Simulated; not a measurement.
# How BeS absorbs and reflects light, part 2 of 2

Aim: the dielectric function of BeS, and the optical constants that follow from it. The cell comes from an older database entry, whose edges can differ from later determinations, mostly by under a per cent.

DFT, PBE, plane-wave PAW, default files, scalar-relativistic, independent-particle optical response without local fields.

So far. Step 2 (Ground state and bands): There is a gap, 3.11 eV on the path, so no carriers' term is needed. The cell is left with a pressure of 1.5 GPa, as it stands unrelaxed at this level.

The database entry behind the starting cell differs from later determinations by our own check (0.1 to 0.3 % short, probably kX units), so it need not match the best structure at ambient conditions.

## (3) Spectrum (continued)

From ε follow the optical constants at some laser and lamp lines:

| wavelength (nm) | n | k | R (%) | 1/α |
| --- | --- | --- | --- | --- |
| 1550 | 2.40 | 0.000 | 17.0 | over 1 mm |
| 800 | 2.44 | 0.000 | 17.5 | over 1 mm |
| 633 | 2.47 | 0.000 | 17.9 | over 1 mm |
| 450 | 2.55 | 0.000 | 19.0 | over 1 mm |
| 365 | 2.65 | 0.000 | 20.4 | over 1 mm |
| 248 | 3.22 | 0.000 | 27.7 | over 1 mm |
| 193 | 4.31 | 1.713 | 44.6 | 9.0 nm |

Rows near the edge hang on the gap, which this functional as a rule makes too small, and phonon-assisted absorption is left out.

Through 1 µm of it, D65 light comes out colourless, dimmed by reflection (x = 0.314, y = 0.331; 69 % transmitted).

The f-sum over the summed bands holds 6.9 of the cell's 8 electrons outside the frozen cores, 2 of which lie in bands more than 12 eV below the Fermi level, whose transitions come at higher energies. Up to 20 eV the strength has a mean oscillator energy of 8.2 eV, close to the main peak.

## (4) Static response with local fields

Perturbation theory gives the static response with local fields and the functional's kernel, and it needs no empty bands.

This step: DFT, PBE, plane-wave PAW, default files, scalar-relativistic, static field response by perturbation theory with local fields.

input.yaml

```yaml
crystal:
  lattice:
    - [0.0, 2.425, 2.425]
    - [2.425, 0.0, 2.425]
    - [2.425, 2.425, 0.0]
  atoms:
    - { symbol: S, position: [0.75, 0.75, 0.75] }
    - { symbol: Be, position: [0.0, 0.0, 0.0] }
kpoints:
  mp_grid: { grid: [8, 8, 8] }
scf:
  occupations: { method: fixed }
hamiltonian:
  xc: pbe
  pseudopotentials: { kind: paw }
dielectric: {}
```

Started as:

```console
> dft run input.yaml --threads 4 --pin off --max-ram 8192MiB --backend cpu --events-out ev --progress --plain --runs-dir out
```

Numbers of over 12 decimals in the logs are rounded to 6 here.

The program printed:

```text
[...]
Crystal: 2 atoms, lattice volume = 28.521 Å³
Basis set: ecut = 420 eV, 537 PW (Γ), exchange–correlation on 48×48×48 points (8 copies of the dense FFT grid, shifted against one another)
Bands: 8, of which v1, the nominal top of the filled ones, is band 4 counted from 1 (3 counted from 0)
Symmetry: 24 space group operations
k-points: 95 of 512 (irreducible under 4 space group operations, time reversal used)
[...]
SCF iter   1: F=—  HF=-996.963699 eV  |F-HF|=—  |Δ(HF+E_count)|=         —  Δρ=7.58e-4  dr2=1.59e-4  ethr=1.77e-3  ⟨swp⟩=4.6  Hψ=5483  notcnv=0  defer=150
[...]
SCF iter   7: F=-996.963258 eV  HF=-996.963258 eV  |F-HF|=3.18e-12  |Δ(HF+E_count)|=  1.53e-10  Δρ=1.16e-7  dr2=4.81e-12  ethr=1.25e-12  ⟨swp⟩=4.9  Hψ=3428  notcnv=0
SCF 1 converged in 7 iterations: F = -996.963258 eV  dr2 = 4.81e-12
[...]
DFPT response loops at Γ: preconditioner auto → none (the input reference at scf.mixing.eps_inf says where Resta's filter doesn't serve); β = 0.50; Broyden in place of MSR1
── the response to a field inside a basis, on 8×8×8 k-points: an SCF that follows is theirs, and a resumed run solves both again ──
Bands: 5, of which v1, the nominal top of the filled ones, is band 4 counted from 1 (3 counted from 0)
k-points: 60 of 512 (irreducible under 6 space group operations, time reversal used)
[...]
Eigensolver: Dense (60 Hₖ)
SCF iter   1: F=—  HF=-996.962999 eV  |F-HF|=—  |Δ(HF+E_count)|=         —  Δρ=4.51e-5  dr2=1.33e-7  ethr=1.00e-1
[...]
SCF iter   2: F=-996.963000 eV  HF=-996.962999 eV  |F-HF|=1.60e-7  |Δ(HF+E_count)|=   4.41e-7  Δρ=2.32e-5  dr2=2.48e-8  ethr=1.66e-9
SCF 1 converged in 2 iterations: F = -996.963000 eV  dr2 = 2.48e-8
[...]
SCF converged after 7 iterations
Free energy (F): -996.963258 eV
[...]
Internal energy: -996.963258 eV  (E = F + TS)
E sigma→0 (E₀):  -996.963258 eV
Fermi energy:    5.339896 eV
[...]
--- Band table (eV; the first three rows and the last of 95) ---
[...]
--- Dielectric response (ions clamped): 3 representative field directions + reference, inside a basis on a mesh of 512 k-points (Σ response iterations 12) ---
  ε∞ (high-frequency dielectric tensor):
        5.271672     0.000000    -0.000000
        0.000000     5.271672     0.000000
       -0.000000     0.000000     5.271672
  Born effective charges Z* (e; rows j = field, columns β = displacement):
    site 0:
        -1.60172   -0.00000    0.00000
         0.00000   -1.60172   -0.00000
         0.00000   -0.00000   -1.60172
    site 1:
         1.60172    0.00000   -0.00000
        -0.00000    1.60172    0.00000
        -0.00000    0.00000    1.60172
  Z* charge neutrality: 1.563e-4 e pre-enforcement
  solved inside a basis spanned on kpoints, on 8×8×8 k-points, its susceptibility summed on 12×12×12: ε∞ is read to err by 1.3e-2, Z* by 6.5e-3 e (field_mesh: kpoints solves on kpoints); Z* is corrected for what the basis lacks
```

Run time: 3.4 s. Hardware: 4 threads of Intel Xeon Platinum 8488C (Sapphire Rapids), shared host; peak memory 0.49 GiB; 11 s of CPU time.

This step gave:

```
electronic dielectric constant ε∞, mean over x, y and z (by symmetry where fewer were run) : 5.272
```

ε∞ with local fields:

```
5.27 0.00 0.00
0.00 5.27 0.00
0.00 0.00 5.27
```

Diagonal elements. Born, by row:

| atom | Z*xx (e) | Z*yy (e) | Z*zz (e) |
| --- | --- | --- | --- |
| S1 | -1.602 | -1.602 | -1.602 |
| Be2 | 1.602 | 1.602 | 1.602 |

Mean Born charges are S -1.60 and Be +1.60, against formal valences of -2 and +2. They fall short of the ionic values, as in covalent bonds.

## (5) What came out

| Item | Value |
| --- | --- |
| gap on the path | 3.11 eV |
| least direct gap on the path | 5.65 eV |
| electronic dielectric constant ε∞, mean over x, y and z (by symmetry where fewer were run) (independent particles) | 5.72 |
| absorption onset, first axis (α over 10⁴ cm⁻¹, or the direct gap if that lies higher) | 5.65 eV |
| main peak of Im epsilon, first axis | 6.96 eV |
| electronic dielectric constant ε∞, mean over x, y and z (by symmetry where fewer were run) (static response with local fields) | 5.27 |

At this level (PBE, independent particles) BeS has ε∞ = 5.72 (5.27 with local fields) and n = 2.40 at 1550 nm; absorption sets in near 5.7 eV, and Im ε peaks at 7.0 eV. The gap is indirect (3.11 eV), so absorption without phonons can begin only at the direct gap of 5.65 eV. Lines 0.1 eV wide carry a tail of absorption under the direct gap, past the threshold already at 5.50 eV. Absorption passes 10⁴ cm⁻¹ from the direct gap on, 5.65 eV, in the ultraviolet, so the visible is passed. Distinct maxima of Im ε, read by a parabola through the highest points, lie at 6.96 eV (27) and 7.58 eV (15). The f-sum over the summed bands holds 6.9 of the cell's 8 electrons outside the frozen cores, 2 of which lie in bands more than 12 eV below the Fermi level, whose transitions come at higher energies. Up to 20 eV the strength has a mean oscillator energy of 8.2 eV, close to the main peak. Through 1 µm of it, D65 light comes out colourless, dimmed by reflection (x = 0.314, y = 0.331; 69 % transmitted). With local fields and the functional's kernel the static response is 5.27 against 5.72 for independent particles (-8 %). In the base spectrum excitons and phonon-assisted transitions are missing, and so are local fields; PBE gaps are as a rule too small, which pulls the onset down and ε∞ up. In the base run ε includes the program's bounded estimate of what the bands above those summed add.

[Logs are printed without paths, hosts, clocks, repeated set-up lines and the standing remarks that a program may print on its own settings, such as how far it seeks lower states.]

[Hosts, paths, dates, database ids (printed as entryN), source tags and the programs' standing remarks are cut or masked in the printed files.]
